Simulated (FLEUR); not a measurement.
# Ni (c factor at fixed volume 1.03 on the database's cell): from one collinear state to anisotropy

One state of Ni (c factor at fixed volume 1.03 on the database's cell) is converged without symmetry. Force theorems then give its anisotropy.

Main program and level: FLEUR MaX-R8.1; PBE; all-electron FLAPW, Dirac cores, scalar-relativistic bands.

### 1. Set-up

It takes space group I4/mmm (No. 139, tetragonal). The conventional cell has a = 2.455 Å, b = 2.455 Å, c = 3.630 Å, α = 90.00°, β = 90.00°, γ = 90.00°. Ni has 12 Ni at 2.46 to 2.51 Å nearest.

Coordinates:

```xyz
1
Lattice="0.0000 1.7361 1.8148 1.7361 0.0000 1.8148 1.7361 1.7361 0.0000" Properties=species:S:1:pos:R:3 pbc="T T T"
Ni    0.0000    0.0000    0.0000
```

The cell is strained on purpose: c factor at fixed volume 1.03 on the database's cell.

### 2. Self-consistent state

The force theorems are single passes in this state's potential, so it has to be converged first.

No symmetry is used, so that later steps may turn the spins freely; k and −k are joined. inpgen writes inp.xml from crystal.txt; cutoffs, mixing, functional, smearing and local orbitals are then set in the file. The k list scf (kpts.xml, not shown) is a Γ-centred 14×14×14 mesh; where the ranks do not divide the number of points, some are split in two of half the weight.

Contents of inp.xml:

```
<?xml version="1.0" encoding="UTF-8" standalone="no"?>
<fleurInput fleurInputVersion="0.39">
   <comment>
      Ni
   </comment>
   <calculationSetup>
      <cutoffs Kmax="3.63" Gmax="10.9" GmaxXC="10.9" numbands="0"/>
      <scfLoop itmax="110" minDistance="0.00002" maxIterBroyd="15" imix="Anderson" alpha="0.05" precondParam="0.0" spinf="2.0" sdNocoIR="T"/>
      <coreElectrons ctail="F" frcor="F" kcrel="0" coretail_lmax="0"/>
      <xcFunctional name="pbe" relativisticCorrections="F"/>
      <magnetism jspins="2" l_noco="F" l_ss="F">
         <qss>0.0 0.0 0.0</qss>
         <mtNocoParams l_mperp="F" l_mtNocoPot="F" l_relaxSQA="F" mag_mixing_scheme="0" mix_RelaxWeightOffD="1.0" l_constrained="F" mix_constr="1.0"/>
         <sourceFreeMag l_sourceFree="F" l_scaleMag="F" mag_scale="1.0"/>
      </magnetism>
      <soc l_soc="F" theta="0.0" phi="0.0" spav="F"/>
      <expertModes spex="0" secvar="F"/>
      <geometryOptimization l_f="F" forcealpha="1.0" forcemix="BFGS" epsdisp="0.00001" epsforce="0.00001"/>
      <ldaU l_linMix="F" mixParam="0.05" spinf="1.0"/>
   </calculationSetup>
   <cell>
      <bzIntegration valenceElectrons="18.0" mode="hist" fermiSmearingEnergy="0.00183747">
         <kPointListSelection listName="scf"/>
         <xi:include xmlns:xi="http://www.w3.org/2001/XInclude" href="kpts.xml"> </xi:include>
      </bzIntegration>
      <xi:include xmlns:xi="http://www.w3.org/2001/XInclude" href="sym.xml"> </xi:include>
      <bulkLattice scale="1.0">
         <bravaisMatrix>
            <row-1>    0.0000000000000000     3.2807273333139730     3.4294618373275139</row-1>
            <row-2>    3.2807273333139730     0.0000000000000000     3.4294618373275139</row-2>
            <row-3>    3.2807273333139730     3.2807273333139730     0.0000000000000000</row-3>
         </bravaisMatrix>
      </bulkLattice>
   </cell>
   <atomSpecies>
      <species name="Nickel (Ni1.000" element="Ni" atomicNumber="28">
         <mtSphere radius="2.26" gridPoints="747" logIncrement="0.016"/>
         <atomicCutoffs lmax="8" lnonsphr="6"/>
         <electronConfig flipSpins="F">
            <coreConfig>(1s1/2) (2s1/2) (2p1/2) (2p3/2)</coreConfig>
            <valenceConfig>(3s1/2) (3p1/2) (3p3/2) (4s1/2) (3d3/2) (3d5/2)</valenceConfig>
            <stateOccupation state="(3d3/2)" spinUp="1.6" spinDown="1.6"/>
            <stateOccupation state="(3d5/2)" spinUp="2.9" spinDown="1.9"/>
         </electronConfig>
         <energyParameters s="4" p="4" d="3" f="4"/>
         <lo type="SCLO" l="0" n="3" eDeriv="0"/>
         <lo type="SCLO" l="1" n="3" eDeriv="0"/>
      </species>
   </atomSpecies>
   <atomGroups>
      <atomGroup species="Nickel (Ni1.000">
         <relPos label="                   1">.0000000000 .0000000000 .0000000000</relPos>
         <force calculate="T" relaxXYZ="TTT"/>
         <nocoParams  alpha="0.0" beta="0.0"/>
      </atomGroup>
   </atomGroups>
   <output dos="F" band="F" slice="F">
      <bandDOS minEnergy="-.5*Htr" maxEnergy="0.5*Htr" sigma="0.015" storeEVData="T"/>
      <plotting iplot="0" polar="F">
         <plot TwoD="T" vec1="  1.0  0.0  0.0" vec2="  0.0  1.0  0.0" vec3="  0.0  0.0  1.0" zero="  0.0  0.0  0.0" file="plot"/>
      </plotting>
      <moessbauerParams electricFieldGradient="F" isomerShift="F" coreHyperfine="F" valenceHyperfine="F"/>
   </output>
</fleurInput>
```

Contents of crystal.txt:

```
Ni
&input film=F cartesian=F /
0.00000000000  1.73608614000  1.81479305000
1.73608614000  0.00000000000  1.81479305000
1.73608614000  1.73608614000  0.00000000000
1.8897261246
1.0 1.0 1.0

1
28 0.00000000000  0.00000000000  0.00000000000 : 1.000

&kpt div1=14 div2=14 div3=14 gamma=T /
```

Command:

```sh
$ OMP_NUM_THREADS=1 inpgen -f crystal.txt -nosym -noco > inpgen.log  # inp.xml is then edited as shown
$ OMP_NUM_THREADS=1 mpirun -n 4 fleur_MPI > fleur.log
```

The log of the run:

```text
Welcome to FLEUR        (www.flapw.de)
      MaX-Release 8.1          (www.max-centre.eu)

 ========== k-point set info ==========
 Selected k-point list: scf
 k-point list type: mesh
 0 x 0 x 0
 Number of k points: 1376

 ------------Calculation Setup---------------------------
 Number of MPI-tasks      :            4
 Number of PE/node        :            4
 Number of OMP-threads    :            1
 k-points in parallel     :            4
 pe's per k-point         :            1
 No of k-point loops      :          344
 Eigenvalue solver        :       lapack
 Number of basis functions:           70
 Approximate size of matrices (H+S) per k-point:         0.000 GB
 --------------------------------------------------------
 Complex matrix made real
 Complex matrix made real
 Iteration:     1   Distance:       8.53797663 me/bohr^3
 Iteration:     2   Distance:       8.15248457 me/bohr^3
 Iteration:     3   Distance:       5.41850963 me/bohr^3
 Iteration:     4   Distance:       1.60473199 me/bohr^3
 Iteration:     5   Distance:       1.54066729 me/bohr^3
 Iteration:     6   Distance:       0.68281247 me/bohr^3
 Iteration:     7   Distance:       0.68581929 me/bohr^3
 Iteration:     8   Distance:       0.32017518 me/bohr^3
 Iteration:     9   Distance:       0.18805621 me/bohr^3
 Iteration:    10   Distance:       0.14979274 me/bohr^3
 Iteration:    11   Distance:       0.07324515 me/bohr^3
 Iteration:    12   Distance:       0.04326701 me/bohr^3
 Iteration:    13   Distance:       0.00740560 me/bohr^3
 Iteration:    14   Distance:       0.00534435 me/bohr^3
 Iteration:    15   Distance:       0.00148852 me/bohr^3
 Iteration:    16   Distance:       0.00144832 me/bohr^3
 Iteration:    17   Distance:       0.00110388 me/bohr^3
 Iteration:    18   Distance:       0.00040348 me/bohr^3
 Iteration:    19   Distance:       0.00014595 me/bohr^3
 Iteration:    20   Distance:       0.00003580 me/bohr^3
 Iteration:    21   Distance:       0.00012264 me/bohr^3
 Iteration:    22   Distance:       0.00000415 me/bohr^3

 ********************************************************************
 Run finished successfully
 Stop message:
   all done
 ********************************************************************

--- out.xml (last complete iteration) ---
<iteration numberForCurrentRun="   22" overallNumber="   22">
         <energyParameters units="Htr">
            <atomicEP atomType="1" spin="1" branch="4s" branchLowest="-3.48" branchHighest="1.73" value="0.1803876716"/>
            <atomicEP atomType="1" spin="1" branch="4p" branchLowest="-2.02" branchHighest="2.34" value="0.3226786464"/>
            <atomicEP atomType="1" spin="1" branch="3d" branchLowest="-9.99" branchHighest="0.35" value="0.2427824333"/>
            <atomicEP atomType="1" spin="1" branch="4f" branchLowest="-9.99" branchHighest="3.70" value="0.6439313280"/>
            <loAtomicEP atomType="1" spin="1" branch="3s" branchLowest="-35.47" branchHighest="-3.48" value="-3.4874427107"/>
            <loAtomicEP atomType="1" spin="1" branch="3p" branchLowest="-30.43" branchHighest="-2.02" value="-2.0320906527"/>
            <atomicEP atomType="1" spin="2" branch="4s" branchLowest="-3.45" branchHighest="1.75" value="0.1738474049"/>
            <atomicEP atomType="1" spin="2" branch="4p" branchLowest="-1.99" branchHighest="2.36" value="0.3137358368"/>
            <atomicEP atomType="1" spin="2" branch="3d" branchLowest="-9.99" branchHighest="0.38" value="0.2641542021"/>
            <atomicEP atomType="1" spin="2" branch="4f" branchLowest="-9.99" branchHighest="3.72" value="0.6333895170"/>
            <loAtomicEP atomType="1" spin="2" branch="3s" branchLowest="-35.46" branchHighest="-3.45" value="-3.4573738181"/>
            <loAtomicEP atomType="1" spin="2" branch="3p" branchLowest="-30.42" branchHighest="-1.99" value="-2.0028376338"/>
         </energyParameters>
         <bandgap value="0.0000000001" units="eV"/>
         <sumValenceSingleParticleEnergies value="-16.6758407152" units="Htr"/>
         <FermiEnergy value="0.3216109532" units="Htr"/>
         <valenceDensity>
            <mtCharges spin="1">
               <mtCharge atomType="1" total="8.8422252" s="1.2091160" p="3.1819764" d="4.4347495" f="0.0124363"/>
            </mtCharges>
            <mtCharges spin="2">
               <mtCharge atomType="1" total="8.1983263" s="1.2139390" p="3.2020945" d="3.7651796" f="0.0132316"/>
            </mtCharges>
            <spinDependentCharge spin="1" total="9.3057836" interstitial="0.4635584" mtSpheres="8.8422252"/>
            <spinDependentCharge spin="2" total="8.6942164" interstitial="0.4958901" mtSpheres="8.1983263"/>
            <totalCharge value="18.0000000000"/>
         </valenceDensity>
         <coreStates atomType="     1" atomicNumber=" 28" spin="1" kinEnergy="    677.1766706927" eigValSum="   -427.8903824419" lostElectrons=" 0.000000">
            <state n="1" l="0" j="0.5" energy="-301.1206782355" weight="1.0000000000"/>
            <state n="2" l="0" j="0.5" energy="-35.4710052567" weight="1.0000000000"/>
            <state n="2" l="1" j="0.5" energy="-30.8611615803" weight="1.0000000000"/>
            <state n="2" l="1" j="1.5" energy="-30.2187686847" weight="2.0000000000"/>
         </coreStates>
         <coreStates atomType="     1" atomicNumber=" 28" spin="2" kinEnergy="    677.3247266554" eigValSum="   -427.8414801519" lostElectrons=" 0.000000">
            <state n="1" l="0" j="0.5" energy="-301.1207942270" weight="1.0000000000"/>
            <state n="2" l="0" j="0.5" energy="-35.4559189958" weight="1.0000000000"/>
            <state n="2" l="1" j="0.5" energy="-30.8501005047" weight="1.0000000000"/>
            <state n="2" l="1" j="1.5" energy="-30.2073332122" weight="2.0000000000"/>
         </coreStates>
         <allElectronCharges>
            <spinDependentCharge spin="1" total="14.3057836" interstitial="0.4635584" mtSpheres="13.8422252"/>
            <spinDependentCharge spin="2" total="13.6942164" interstitial="0.4958901" mtSpheres="13.1983263"/>
            <totalCharge value="28.0000000003"/>
         </allElectronCharges>
         <magneticMomentsInMTSpheres units="muBohr">
            <globalMagMoment atomType="1" vec="0.00000   0.00000   0.64390"/>
            <localMagMoment atomType="1" vec="0.00000   0.00000   0.64390"/>
         </magneticMomentsInMTSpheres>
         <moessbauerParams unitsHFF="kG" unitsIS="e/bohr^3" unitsEFG="Htr/bohr^2">
         </moessbauerParams>
         <totalEnergy value="    -1520.8302757175" units="Htr">
            <sumOfEigenvalues value="     -872.4077033091">
               <coreElectrons value="-855.7318625938"/>
               <valenceElectrons value="-16.6758407152"/>
            </sumOfEigenvalues>
            <densityCoulombPotentialIntegral value="-2334.8699428925"/>
            <densityEffectivePotentialIntegral value="-2417.4854123695"/>
            <chargeDenXCDenIntegral value="-63.5953506153"/>
            <FockExchangeEnergyValence value="0.0000000000"/>
            <FockExchangeEnergyCore value="0.0000000000"/>
            <atomTypeDependentContributions atomType="1">
               <electronNucleiInteractionDifferentMTs value="1824.5686389319"/>
               <MadelungTerm value="-10.3090237845"/>
            </atomTypeDependentContributions>
            <tkbTimesEntropy value="0.0005853612"/>
            <freeEnergy value="-1520.8308610787"/>
            <extrapolationTo0K value="-1520.8305683981"/>
         </totalEnergy>
         <densityConvergence units="me/bohr^3">
            <chargeDensity spin="1" distance="0.0000022563"/>
            <chargeDensity spin="2" distance="0.0000031094"/>
            <overallChargeDensity distance="0.0000041492"/>
            <spinDensity distance="0.0000035075"/>
         </densityConvergence>
      </iteration>
```

Elapsed: 93 s, on 4 MPI ranks of Arm Neoverse V1, shared host; peak memory 0.34 GiB; 6.2 min of CPU time.

This step gave:

| Quantity | Value |
| --- | --- |
| free energy | -41383.9160 eV |
| program's band gap on this mesh (in a metal only a level spacing) | 1.00e-10 eV |
| magnetization | 0.6116 μB |
| final state | ferromagnetic |
| largest moment | 0.6439 μB |

After 22 cycles the largest moment stands at 0.644 μB.

### 3. Anisotropy by the force theorem, rung 1

Anisotropy is a small difference, so it is taken from sums over occupied states at a frozen potential, where most errors cancel.

One pass with spin–orbit coupling for each direction, from the saved density. Inversion lets half of the mesh serve, which the program's warning doesn't know. The k list mae (kpts.xml, not shown) is a Γ-centred 19×19×19 mesh.

inp.xml, as its differences from that of step 2:

```diff
@@ -6,4 +6,4 @@
    <calculationSetup>
-      <cutoffs Kmax="3.63" Gmax="10.9" GmaxXC="10.9" numbands="0"/>
-      <scfLoop itmax="110" minDistance="0.00002" maxIterBroyd="15" imix="Anderson" alpha="0.05" precondParam="0.0" spinf="2.0" sdNocoIR="T"/>
+      <cutoffs Kmax="3.63" Gmax="10.9" GmaxXC="10.9" numbands="38"/>
+      <scfLoop itmax="1" minDistance="0.00002" maxIterBroyd="15" imix="Anderson" alpha="0.05" precondParam="0.0" spinf="2.0" sdNocoIR="T"/>
       <coreElectrons ctail="F" frcor="F" kcrel="0" coretail_lmax="0"/>
@@ -15,3 +15,3 @@
       </magnetism>
-      <soc l_soc="F" theta="0.0" phi="0.0" spav="F"/>
+      <soc l_soc="T" theta="0.0" phi="0.0" spav="F"/>
       <expertModes spex="0" secvar="F"/>
@@ -22,3 +22,3 @@
       <bzIntegration valenceElectrons="18.0" mode="hist" fermiSmearingEnergy="0.00183747">
-         <kPointListSelection listName="scf"/>
+         <kPointListSelection listName="mae"/>
          <xi:include xmlns:xi="http://www.w3.org/2001/XInclude" href="kpts.xml"> </xi:include>
@@ -63,2 +63,5 @@
    </output>
+   <forceTheorem>
+      <MAE theta="0.0 1.5707963 1.5707963 0.7853982" phi="0.0 -0.7853982 0.0 -0.7853982"/>
+   </forceTheorem>
 </fleurInput>
```

Command:

```sh
$ OMP_NUM_THREADS=1 mpirun -n 4 fleur_MPI -warn_only > fleur.log
```

The log of the run:

```text
[banner, memory and clock lines left out]
Welcome to FLEUR        (www.flapw.de)
      MaX-Release 8.1          (www.max-centre.eu)
************FLEUR-Warning*****************
Error message: k-point set is not compatible to missing time-reversal symmetry in calculation.
Error occurred in subroutine: gen_bz
Error from PE:0/4
*****************************************

 ========== k-point set info ==========
 Selected k-point list: mae
 k-point list type: mesh
 0 x 0 x 0
 Number of k points: 3432

 [... set-up left out ...]
 ********************************************************************
 Run finished successfully
 Stop message:
   Forcetheorem MAE
 ********************************************************************

--- out.xml (force theorem) ---
<Forcetheorem_MAE Angles="4" units="Htr">
            <Angle theta="0.0000000" phi="0.0000000" ev-sum="-16.676832178"/>
            <Angle theta="1.5707963" phi="-0.7853982" ev-sum="-16.676834303"/>
            <Angle theta="1.5707963" phi="0.0000000" ev-sum="-16.676834219"/>
            <Angle theta="0.7853982" phi="-0.7853982" ev-sum="-16.676833229"/>
         </Forcetheorem_MAE>
```

Wall time 52 s (4 MPI ranks); peak memory 0.84 GiB; 3.5 min of CPU time.

Anisotropy energies, by row:

```csv
axis,x,y,z,band energy less the first axis' (meV a cell)
[001],0,0,1,0
[100],0.7071,-0.7071,0,-0.05782
[110],1,0,0,-0.05554
45 degrees from [001] toward [100],0.5,-0.5,0.7071,-0.0286
```

Indices are those of the standard conventional cell; x, y, z give the same directions in the axes of the input.

### 4. Energy against the direction of the moments, rung 2

A second rung shows how far the first can be trusted.

The k list mae (kpts.xml, not shown) is a Γ-centred 27×27×27 mesh.

inp.xml is that of step 3.

The log of the run:

```text
[banner, memory and clock lines left out]
Welcome to FLEUR        (www.flapw.de)
      MaX-Release 8.1          (www.max-centre.eu)
************FLEUR-Warning*****************
Error message: k-point set is not compatible to missing time-reversal symmetry in calculation.
Error occurred in subroutine: gen_bz
Error from PE:0/4
Other PEs with error messages:
     2-k-point set is not compatible to missing time-reversal symmetry in calculation.
     3-k-point set is not compatible to missing time-reversal symmetry in calculation.
*****************************************

[...]
k-point list type: mesh
 0 x 0 x 0
 Number of k points: 9844

 [... set-up left out ...]
 ********************************************************************
 Run finished successfully
 Stop message:
   Forcetheorem MAE
 ********************************************************************

--- out.xml (force theorem) ---
<Forcetheorem_MAE Angles="4" units="Htr">
            <Angle theta="0.0000000" phi="0.0000000" ev-sum="-16.676881872"/>
            <Angle theta="1.5707963" phi="-0.7853982" ev-sum="-16.676883592"/>
            <Angle theta="1.5707963" phi="0.0000000" ev-sum="-16.676883544"/>
            <Angle theta="0.7853982" phi="-0.7853982" ev-sum="-16.676882724"/>
         </Forcetheorem_MAE>
```

The job ended after 2.4 min (4 MPI ranks; peak memory 2.1 GiB; 9.7 min of CPU time).

Anisotropy energies, by row:

```csv
axis,x,y,z,band energy less the first axis' (meV a cell)
[001],0,0,1,0
[100],0.7071,-0.7071,0,-0.0468
[110],1,0,0,-0.0455
45 degrees from [001] toward [100],0.5,-0.5,0.7071,-0.02318
```

(Part 1 of 2 ends here.)

[Logs and program files are shortened in this print: banners, set-up blocks, solver, clock and traceback lines can be left out without a mark of their own.]

[Logs are printed without paths, hosts, clocks, repeated set-up lines and the standing remarks that a program may print on its own settings, such as how far it seeks lower states.]

[Hosts, paths, dates, database ids (printed as entryN), source tags and the programs' standing remarks are cut or masked in the printed files.]

[Where a cell is said to come from a database of computed structures, the database is the Materials Project.]
